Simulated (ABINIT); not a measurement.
# CaH2O2 (C2): a self-consistent loop beyond G0W0, cycle by cycle

Aim: iterate the self-energy on CaH2O2 (C2) and follow the gap from cycle to cycle.

Method: LDA and many-body steps on it, plane waves, in ABINIT 10.8.3.

## (1) Set-up

It takes space group C2 (No. 5, monoclinic). Conventional cell: a = 6.317 Å, b = 3.591 Å, c = 5.011 Å, α = 90.00°, β = 97.25°, γ = 90.00°. Ca has 6 O at 2.38 to 2.39 Å nearest. Nearest to H lie 1 O at 0.98 Å. O has 2 H at 0.98 to 2.33 Å and 3 Ca at 2.38 to 2.39 Å nearest. Farther neighbours and most contacts between anions are not listed.

The cell and positions are those that the Materials Project relaxed with its own functionals (PBE, PBE+U or r2SCAN), kept fixed.

## (2) Empty states on the mesh, 4×4×2 mesh, 53 bands

This step: ABINIT 10.8.3; DFT, LDA, plane waves, norm-conserving pseudopotentials.

The sums over transitions need many empty states on a uniform mesh; this step solves for them.

Input file run.abi:

```
acell 3*1.0 Angstrom
rprim 
  3.158491000000 -1.795717000000 -0.000000000000
  3.158491000000 1.795717000000 -0.000000000000
  -0.632559000000 -0.000000000000 4.971124000000
ntypat 3
znucl 20 1 8
natom 5
typat 1 2 2 3 3
xred 
  0.945035000000 0.054965000000 0.000000000000
  0.146910000000 0.430865000000 0.583473000000
  0.569135000000 0.853090000000 0.416527000000
  0.254064000000 0.361237000000 0.769702000000
  0.638763000000 0.745936000000 0.230298000000
pp_dirpath "pseudos"
pseudos "Ca.upf, H.upf, O.upf"
ecut 36
ngkpt 4 4 2
nshiftk 1
shiftk 0 0 0
kptopt 1
chksymbreak 0
iscf -2
irdden 1
istwfk *1
nband 53
nbdbuf 4
tolwfr 1e-09
nstep 60
prtvol 0
indata_prefix "in"
outdata_prefix "out"
tmpdata_prefix "tmp"
```

The run is started by

```sh
$ OMP_NUM_THREADS=1 mpirun -n 4 abinit run.abi > log
```

Numbers of over 12 decimals in the logs are rounded to 6 here.

Log:

```text
.Version 10.8.3 of ABINIT. v10.8.2 released Aug 2026.

 Symmetries : space group C2 (#  5); Bravais mC (1-face-center monocl.)
[... echo of the input left out ...]
== DATASET  1 ==================================================================
-   mpi_nproc: 4, omp_nthreads: 1 (-1 if OMP is not activated)

--- !DatasetInfo
iteration_state: {dtset: 1, }
dimensions: {natom: 5, nkpt: 14, mband: 53, nsppol: 1, nspinor: 1, nspden: 1, mpw: 3966, }
cutoff_energies: {ecut:  36.0, pawecutdg:  -1.0, }
[...]
0.97456    0.98796    0.99538    1.03339    1.03364    1.09302    1.14636    1.15565
   1.20255    1.29387    1.32851    1.34461    1.40909    1.42944    1.46078    1.49081
   1.49521    1.51151    1.55029    1.58627    1.59158
 prteigrs : prtvol=0 or 1, do not print more k-points.

== END DATASET(S) ==============================================================
================================================================================

 -outvars: echo values of variables after computation  --------
            nband          53
             nkpt          14
          spgroup           5
 [... the other variables as echoed above ...]

 Calculation completed.
```

Run time: 19 s. Hardware: 4 MPI ranks of Arm Neoverse V1, shared host; peak memory 0.31 GiB; 75 s of CPU time.

Numbers from this step:

| Quantity | Value |
| --- | --- |
| gap | 3.933 eV |
| k of the valence top | 0, 0, 0.5 |
| k of the conduction bottom | 0, 0, 0 |
| least direct gap | 3.987 eV |
| k points computed | 14 |
| lowest point of the top converged band, above the valence top | 37.39 eV |

On this mesh the gap is 3.933 eV.

The density comes from a self-consistent run that is not shown.

## (3) Screening, 4×4×2 mesh, 49 bands, screening to 106.1 eV

The RPA dielectric matrix is built and inverted for each q.

This step: RPA screening on LDA, plane waves, norm-conserving pseudopotentials.

Edit run.abi of step 2 so:

```diff
@@ -23,10 +23,11 @@
 chksymbreak 0
-iscf -2
-irdden 1
 istwfk *1
-nband 53
-nbdbuf 4
-tolwfr 1e-09
-nstep 60
-prtvol 0
+occopt 1
+irdwfk 1
+optdriver 3
+nband 49
+ecuteps 3.9
+inclvkb 2
+awtr 1
+symchi 1
 indata_prefix "in"
```

Log:

```text
.Version 10.8.3 of ABINIT. v10.8.2 released Aug 2026.

 Symmetries : space group C2 (#  5); Bravais mC (1-face-center monocl.)
[... echo of the input left out ...]
== DATASET  1 ==================================================================
-   mpi_nproc: 4, omp_nthreads: 1 (-1 if OMP is not activated)

--- !DatasetInfo
iteration_state: {dtset: 1, }
dimensions: {natom: 5, nkpt: 14, mband: 49, nsppol: 1, nspinor: 1, nspden: 1, mpw: 3966, }
cutoff_energies: {ecut:  36.0, pawecutdg:  -1.0, }
electrons: {nelect:   2.40000000E+01, charge:   0.00000000E+00, occopt:   1.00000000E+00, tsmear:   1.00000000E-02, }

 SCREENING: Calculation of the susceptibility and dielectric matrices

 Based on a program developped by R.W. Godby, V. Olevano, G. Onida, and L. Reining.
 Incorporated in ABINIT by V. Olevano, G.-M. Rignanese, and M. Torrent.
.Using double precision arithmetic ; gwpc =  8

[... cell and pseudopotentials left out ...]
--------------------------------------------------------------------------------

 ==== K-mesh for the wavefunctions ====
 Number of points in the irreducible wedge :    14
[... list of points left out ...]
 Together with  2 symmetry operations and time-reversal symmetry
 yields    32 points in the full Brillouin Zone.

 ==== Q-mesh for the screening function ====
 Number of points in the irreducible wedge :    14
[... list of points left out ...]
 Together with  2 symmetry operations and time-reversal symmetry
 yields    32 points in the full Brillouin Zone.

 setmesh: FFT mesh size selected  =    25x   25x   36
          total number of points  =        22500

 vcoul_init : cutoff-mode = AUXILIARY_FUNCTION
 q-points for optical limit:   1
     1)      0.000010    0.000020    0.000030

- screening: taking advantage of time-reversal symmetry
- Maximum band index for partially occupied states nbvw = 12
- Remaining bands to be divided among processors   nbcw = 37
- Number of bands treated by each node ~9

 Number of electrons calculated from density =   24.0000; Expected =   24.0000
 average of density, n =  0.063069
 r_s =    1.5585
 omega_plasma =   24.2249 [eV]

 calculating chi0 at frequencies [eV] :
  1    0.000000E+00    0.000000E+00
  2    0.000000E+00    2.422489E+01

--------------------------------------------------------------------------------
  q-point number  1        q = ( 0.000000, 0.000000, 0.000000) [r.l.u.]
--------------------------------------------------------------------------------
[... chi0 elements left out ...]
 For q-point:  0.000010 0.000020 0.000030
  dielectric constant =   2.6006
  dielectric constant without local fields =   2.8492

  Average fulfillment of the sum rule on Im[epsilon] for q-point    1 :     44.47  [%]
[... wings left out ...]
  q-point number  2        q = ( 0.250000, 0.000000, 0.000000) [r.l.u.]
--------------------------------------------------------------------------------
[... chi0 elements left out ...]
  Average fulfillment of the sum rule on Im[epsilon] for q-point    2 :     56.95  [%]

 [... 12 further q-points ...]
```

The job ended after 19 s (4 MPI ranks; peak memory 0.82 GiB; 77 s of CPU time).

Numbers from this step:

| Quantity | Value |
| --- | --- |
| ε∞ with local fields, on this mesh, along the program's q direction | 2.601 |
| the same without local fields | 2.849 |
| plasma frequency | 24.22 eV |
| plane waves in the screening matrix | 123 |

Local fields lower ε∞ by 9 %. On a Γ-centred mesh this coarse the value itself is usually too large, while a short band sum pulls it down.

## (4) G0W0

The self-energy is evaluated for the states that the input lists, and the levels follow from it, in one-shot runs by the linearised quasiparticle equation.

This step: G0W0 on LDA, plane waves, norm-conserving pseudopotentials.

Edit run.abi of step 3 so:

```diff
@@ -26,8 +26,17 @@
 irdwfk 1
-optdriver 3
+optdriver 4
 nband 49
+gwcalctyp 0
+ecutsigx 36
+symsigma 1
+nkptgw 2
+kptgw 
+  0.0000000000 0.0000000000 0.5000000000
+  0.0000000000 0.0000000000 0.0000000000
+bdgw 
+  11 14
+  11 14
 ecuteps 3.9
-inclvkb 2
-awtr 1
-symchi 1
+irdscr 1
+ppmodel 1
 indata_prefix "in"
```

Log:

```text
.Version 10.8.3 of ABINIT. v10.8.2 released Aug 2026.

 Symmetries : space group C2 (#  5); Bravais mC (1-face-center monocl.)
[... echo of the input left out ...]
== DATASET  1 ==================================================================
-   mpi_nproc: 4, omp_nthreads: 1 (-1 if OMP is not activated)

--- !DatasetInfo
iteration_state: {dtset: 1, }
dimensions: {natom: 5, nkpt: 14, mband: 49, nsppol: 1, nspinor: 1, nspden: 1, mpw: 3966, }
cutoff_energies: {ecut:  36.0, pawecutdg:  -1.0, }
electrons: {nelect:   2.40000000E+01, charge:   0.00000000E+00, occopt:   1.00000000E+00, tsmear:   1.00000000E-02, }

 SIGMA: Calculation of the GW corrections

 Based on a program developped by R.W. Godby, V. Olevano, G. Onida, and L. Reining.
 Incorporated in ABINIT by V. Olevano, G.-M. Rignanese, and M. Torrent.
.Using double precision arithmetic ; gwpc =  8

[... cell and pseudopotentials left out ...]
--------------------------------------------------------------------------------

 ==== K-mesh for the wavefunctions ====
 Number of points in the irreducible wedge :    14
[... list of points left out ...]
 Together with  2 symmetry operations and time-reversal symmetry
 yields    32 points in the full Brillouin Zone.

 ==== Q-mesh for screening function ====
 Number of points in the irreducible wedge :    14
[... list of points left out ...]
 Together with  2 symmetry operations and time-reversal symmetry
 yields    32 points in the full Brillouin Zone.

 vcoul_init : cutoff-mode = AUXILIARY_FUNCTION
 q-points for optical limit:   1
     1)      0.000010    0.000020    0.000030
 setmesh: FFT mesh size selected  =    40x   40x   54
          total number of points  =        86400

 Number of electrons calculated from density =   24.0000; Expected =   24.0000
 average of density, n =  0.063069
 r_s =    1.5585
 omega_plasma =   24.2249 [eV]

 === KS Band Gaps ===
  >>>> For spin  1
   Minimum direct gap =   3.9871 [eV], located at k-point      :   0.0000  0.0000  0.0000
   Fundamental gap    =   3.9330 [eV], Top of valence bands at :   0.0000  0.0000  0.5000
                                       Bottom of conduction at :   0.0000  0.0000  0.0000
 SIGMA fundamental parameters:
 PLASMON POLE MODEL  1
 number of plane-waves for SigmaX                 3933
 number of plane-waves for SigmaC and W            123
 number of plane-waves for wavefunctions          3933
 number of bands                                    49
 number of independent spin polarizations            1
 number of spinorial components                      1
 number of k-points in IBZ                          14
 number of q-points in IBZ                          14
 number of symmetry operations                       2
 number of k-points in BZ                           32
 number of q-points in BZ                           32
 number of frequencies for dSigma/dE                 9
 frequency step for dSigma/dE [eV]                0.25
 number of omega for Sigma on real axis              0
 max omega for Sigma on real axis  [eV]           0.00
 zcut for avoiding poles [eV]                     0.10

 EPSILON^-1 parameters (SCR file):
 dimension of the eps^-1 matrix on file            123
 dimension of the eps^-1 matrix used               123
 number of plane-waves for wavefunctions          3933
 number of bands                                    49
 number of q-points in IBZ                          14
 number of frequencies                               2
 number of real frequencies                          1
 number of imag frequencies                          1

 matrix elements of self-energy operator (all in [eV])

 Perturbative Calculation

--- !SelfEnergy_ee
iteration_state: {dtset: 1, }
kpoint     : [   0.000,    0.000,    0.500, ]
spin       : 1
KS_gap     :    5.447
QP_gap     :    8.268
Delta_QP_KS:    2.822
data: !SigmaeeData |
     Band     E0 <VxcDFT>   SigX SigC(E0)      Z dSigC/dE  Sig(E)    E-E0       E
       11   0.087 -18.686 -24.575   4.483   0.796  -0.256 -19.805  -1.119  -1.032
       12   0.431 -19.181 -25.136   4.586   0.796  -0.256 -20.271  -1.090  -0.658
       13   5.878 -11.059  -6.217  -2.814   0.854  -0.171  -9.327   1.732   7.610
       14   7.469 -12.071  -5.541  -3.384   0.858  -0.166  -9.372   2.698  10.167

--- !SelfEnergy_ee
iteration_state: {dtset: 1, }
kpoint     : [   0.000,    0.000,    0.000, ]
spin       : 1
KS_gap     :    3.987
QP_gap     :    6.573
Delta_QP_KS:    2.585
data: !SigmaeeData |
     Band     E0 <VxcDFT>   SigX SigC(E0)      Z dSigC/dE  Sig(E)    E-E0       E
       11   0.355 -19.064 -24.992   4.556   0.796  -0.256 -20.157  -1.093  -0.738
       12   0.377 -19.154 -24.955   4.486   0.797  -0.255 -20.202  -1.048  -0.670
       13   4.364 -10.110  -5.481  -2.846   0.862  -0.159  -8.572   1.538   5.902
       14   7.913 -14.283  -7.085  -3.468   0.849  -0.177 -11.115   3.168  11.081

== END DATASET(S) ==============================================================
================================================================================

 -outvars: echo values of variables after computation  --------
           etotal      0.0000000000E+00
            nband          49
             nkpt          14
          spgroup           5
 [... the other variables as echoed above ...]

 Calculation completed.
```

Wall time 4.5 s (4 MPI ranks); peak memory 0.59 GiB; 18 s of CPU time.

Numbers from this step:

| Item | Value |
| --- | --- |
| G0W0 gap on the points computed | 6.560 eV |
| starting gap on the mesh | 3.933 eV |
| k of the valence top | 0, 0, 0.5 |
| k of the conduction bottom | 0, 0, 0 |
| Z at the valence top | 0.796 |
| Z at the conduction bottom | 0.862 |
| least direct G0W0 gap on the computed points | 6.572 eV |

The gap on the mesh goes from 3.93 eV to 6.56 eV, a correction of +2.63 eV.

## (5) evGW0, cycle 1

This step: evGW0 on LDA, plane waves, norm-conserving pseudopotentials.

Edit run.abi of step 4 so:

```diff
@@ -28,12 +28,36 @@
 nband 49
-gwcalctyp 0
+gwcalctyp 10
 ecutsigx 36
 symsigma 1
-nkptgw 2
+nkptgw 14
 kptgw 
+  0.0000000000 0.0000000000 0.0000000000
+  0.2500000000 0.0000000000 0.0000000000
+  0.5000000000 0.0000000000 0.0000000000
+  0.2500000000 0.2500000000 0.0000000000
+  0.5000000000 0.2500000000 0.0000000000
+  -0.2500000000 0.2500000000 0.0000000000
+  0.5000000000 0.5000000000 0.0000000000
   0.0000000000 0.0000000000 0.5000000000
-  0.0000000000 0.0000000000 0.0000000000
+  0.2500000000 0.0000000000 0.5000000000
+  0.5000000000 0.0000000000 0.5000000000
+  0.2500000000 0.2500000000 0.5000000000
+  0.5000000000 0.2500000000 0.5000000000
+  -0.2500000000 0.2500000000 0.5000000000
+  0.5000000000 0.5000000000 0.5000000000
 bdgw 
-  11 14
-  11 14
+  7 16
+  7 16
+  7 16
+  7 16
+  7 16
+  7 16
+  7 16
+  7 16
+  7 16
+  7 16
+  7 16
+  7 16
+  7 16
+  7 16
 ecuteps 3.9
```

Log:

```text
.Version 10.8.3 of ABINIT. v10.8.2 released Aug 2026.

 Symmetries : space group C2 (#  5); Bravais mC (1-face-center monocl.)
[... echo of the input left out ...]
== DATASET  1 ==================================================================
-   mpi_nproc: 4, omp_nthreads: 1 (-1 if OMP is not activated)

--- !DatasetInfo
iteration_state: {dtset: 1, }
dimensions: {natom: 5, nkpt: 14, mband: 49, nsppol: 1, nspinor: 1, nspden: 1, mpw: 3966, }
cutoff_energies: {ecut:  36.0, pawecutdg:  -1.0, }
electrons: {nelect:   2.40000000E+01, charge:   0.00000000E+00, occopt:   1.00000000E+00, tsmear:   1.00000000E-02, }

 SIGMA: Calculation of the GW corrections

 Based on a program developped by R.W. Godby, V. Olevano, G. Onida, and L. Reining.
 Incorporated in ABINIT by V. Olevano, G.-M. Rignanese, and M. Torrent.
.Using double precision arithmetic ; gwpc =  8

[... cell and pseudopotentials left out ...]
--------------------------------------------------------------------------------

 ==== K-mesh for the wavefunctions ====
 Number of points in the irreducible wedge :    14
[... list of points left out ...]
 Together with  2 symmetry operations and time-reversal symmetry
 yields    32 points in the full Brillouin Zone.

 ==== Q-mesh for screening function ====
 Number of points in the irreducible wedge :    14
[... list of points left out ...]
 Together with  2 symmetry operations and time-reversal symmetry
 yields    32 points in the full Brillouin Zone.

 vcoul_init : cutoff-mode = AUXILIARY_FUNCTION
 q-points for optical limit:   1
     1)      0.000010    0.000020    0.000030
 setmesh: FFT mesh size selected  =    40x   40x   54
          total number of points  =        86400

 Number of electrons calculated from density =   24.0000; Expected =   24.0000
[...]
spin       : 1
KS_gap     :    7.727
QP_gap     :   11.744
Delta_QP_KS:    4.018
data: !SigmaeeData |
     Band     E_DFT   <VxcDFT>   E(N-1)  <Hhartree>   SigX  SigC[E(N-1)]    Z     dSigC/dE  Sig[E(N)]  DeltaE  E(N)_pert E(N)_diago
[...]
--- !SelfEnergy_ee
iteration_state: {dtset: 1, }
kpoint     : [   0.500,    0.500,    0.500, ]
spin       : 1
KS_gap     :    6.883
QP_gap     :   10.764
Delta_QP_KS:    3.882
data: !SigmaeeData |
     Band     E_DFT   <VxcDFT>   E(N-1)  <Hhartree>   SigX  SigC[E(N-1)]    Z     dSigC/dE  Sig[E(N)]  DeltaE  E(N)_pert E(N)_diago
[...]
15     8.713    -9.715     8.713    18.428    -4.964    -2.816     0.856    -0.169    -8.060     1.655    10.368    10.952
       16     8.731   -15.256     8.731    23.986    -7.532    -3.595     0.842    -0.188   -11.780     3.475    12.206    12.859

 New Fermi energy :        9.572853E-02 Ha ,    2.604906E+00 eV

 === QP Band Gaps ===
  >>>> For spin  1
   Minimum direct gap =   7.0847 [eV], located at k-point      :   0.0000  0.0000  0.0000
   Fundamental gap    =   7.0847 [eV], Top of valence bands at :   0.0000  0.0000  0.0000
                                       Bottom of conduction at :   0.0000  0.0000  0.0000

 writing QP data on file : out_QPS

 Convergence of QP corrections
 >>>>> For spin  1 <<<<<
.  kptgw no:  1; Maximum DeltaE = (  -1.131   0.000) for band index: 10
.  kptgw no:  2; Maximum DeltaE = (  -1.187   0.000) for band index: 10
.  kptgw no:  3; Maximum DeltaE = (  -1.262  -0.000) for band index: 10
[...]
.  kptgw no: 13; Maximum DeltaE = (  -1.211   0.001) for band index: 10
.  kptgw no: 14; Maximum DeltaE = (  -1.347   0.000) for band index: 10

== END DATASET(S) ==============================================================
================================================================================

 -outvars: echo values of variables after computation  --------
           etotal      0.0000000000E+00
            nband          49
             nkpt          14
          spgroup           5
 [... the other variables as echoed above ...]

 Calculation completed.
```

Elapsed: 55 s, on 4 MPI ranks; peak memory 1.3 GiB; 3.7 min of CPU time.

This step gave:

```yaml
quasiparticle_gap_on_the_mesh: 7.084 eV
gap_of_the_density_functional_on_the_mesh: 3.933 eV
k_of_the_valence_top: 0, 0, 0
k_of_the_conduction_bottom: 0, 0, 0
z_at_the_valence_top: 0.797
z_at_the_conduction_bottom: 0.862
least_direct_quasiparticle_gap_on_the_computed_points: 7.084 eV
```

Against G0W0 in ABINIT (4×4×2 mesh, 49 bands, screening to 106.1 eV, Godby-Needs plasmon pole), the gap moves by +0.524 eV. This first cycle still uses the starting levels; it takes the full correction, at all points of the mesh, and its linearised value is 6.560 eV.

## (6) evGW0, cycle 2

The corrected levels of the last cycle go back in.

Edit run.abi of step 5 so:

```diff
@@ -65,2 +65,3 @@
 ppmodel 1
+irdqps 1
 indata_prefix "in"
```

Log:

```text
.Version 10.8.3 of ABINIT. v10.8.2 released Aug 2026.

 Symmetries : space group C2 (#  5); Bravais mC (1-face-center monocl.)
[... echo of the input left out ...]
== DATASET  1 ==================================================================
-   mpi_nproc: 4, omp_nthreads: 1 (-1 if OMP is not activated)

--- !DatasetInfo
iteration_state: {dtset: 1, }
dimensions: {natom: 5, nkpt: 14, mband: 49, nsppol: 1, nspinor: 1, nspden: 1, mpw: 3966, }
cutoff_energies: {ecut:  36.0, pawecutdg:  -1.0, }
[...]
.  kptgw no:  3; Maximum DeltaE = (   0.067   0.000) for band index: 10
[...]
.  kptgw no: 13; Maximum DeltaE = (   0.055  -0.000) for band index: 10
.  kptgw no: 14; Maximum DeltaE = (   0.079   0.000) for band index: 10

== END DATASET(S) ==============================================================
================================================================================

 -outvars: echo values of variables after computation  --------
           etotal      0.0000000000E+00
            nband          49
             nkpt          14
          spgroup           5
 [... the other variables as echoed above ...]

 Calculation completed.
```

Wall time 55 s (4 MPI ranks); peak memory 1.3 GiB; 3.7 min of CPU time.

Numbers from this step:

```yaml
quasiparticle_gap_on_the_mesh: 6.965 eV
gap_of_the_density_functional_on_the_mesh: 3.933 eV
k_of_the_valence_top: 0, 0, 0.5
k_of_the_conduction_bottom: 0, 0, 0
least_direct_quasiparticle_gap_on_the_computed_points: 6.971 eV
```

Against the cycle before, the gap moves by −0.119 eV.

[end of part 1 of 3]

[Paths, hosts, dates, memory and timing lines, banners, echoed tables and standing remarks are left out of the program output.]

[Logs are printed without paths, hosts, clocks, repeated set-up lines and the standing remarks that a program may print on its own settings, such as how far it seeks lower states.]

[Runs of the session that timed out or met a known fault of the program may be left out.]

[Hosts, paths, dates, database ids (printed as entryN), source tags and the programs' standing remarks are cut or masked in the printed files.]

[G0W0 gaps are taken among the corrected bands and points alone; a level outside them can change the order at an edge.]

[Where the unnamed code stands beside ABINIT at settings called matched, ABINIT's density can come from a denser mesh and the files from another edition; pairs whose starting gaps differed by over 0.03 eV were left out, so agreement reads better than it is.]
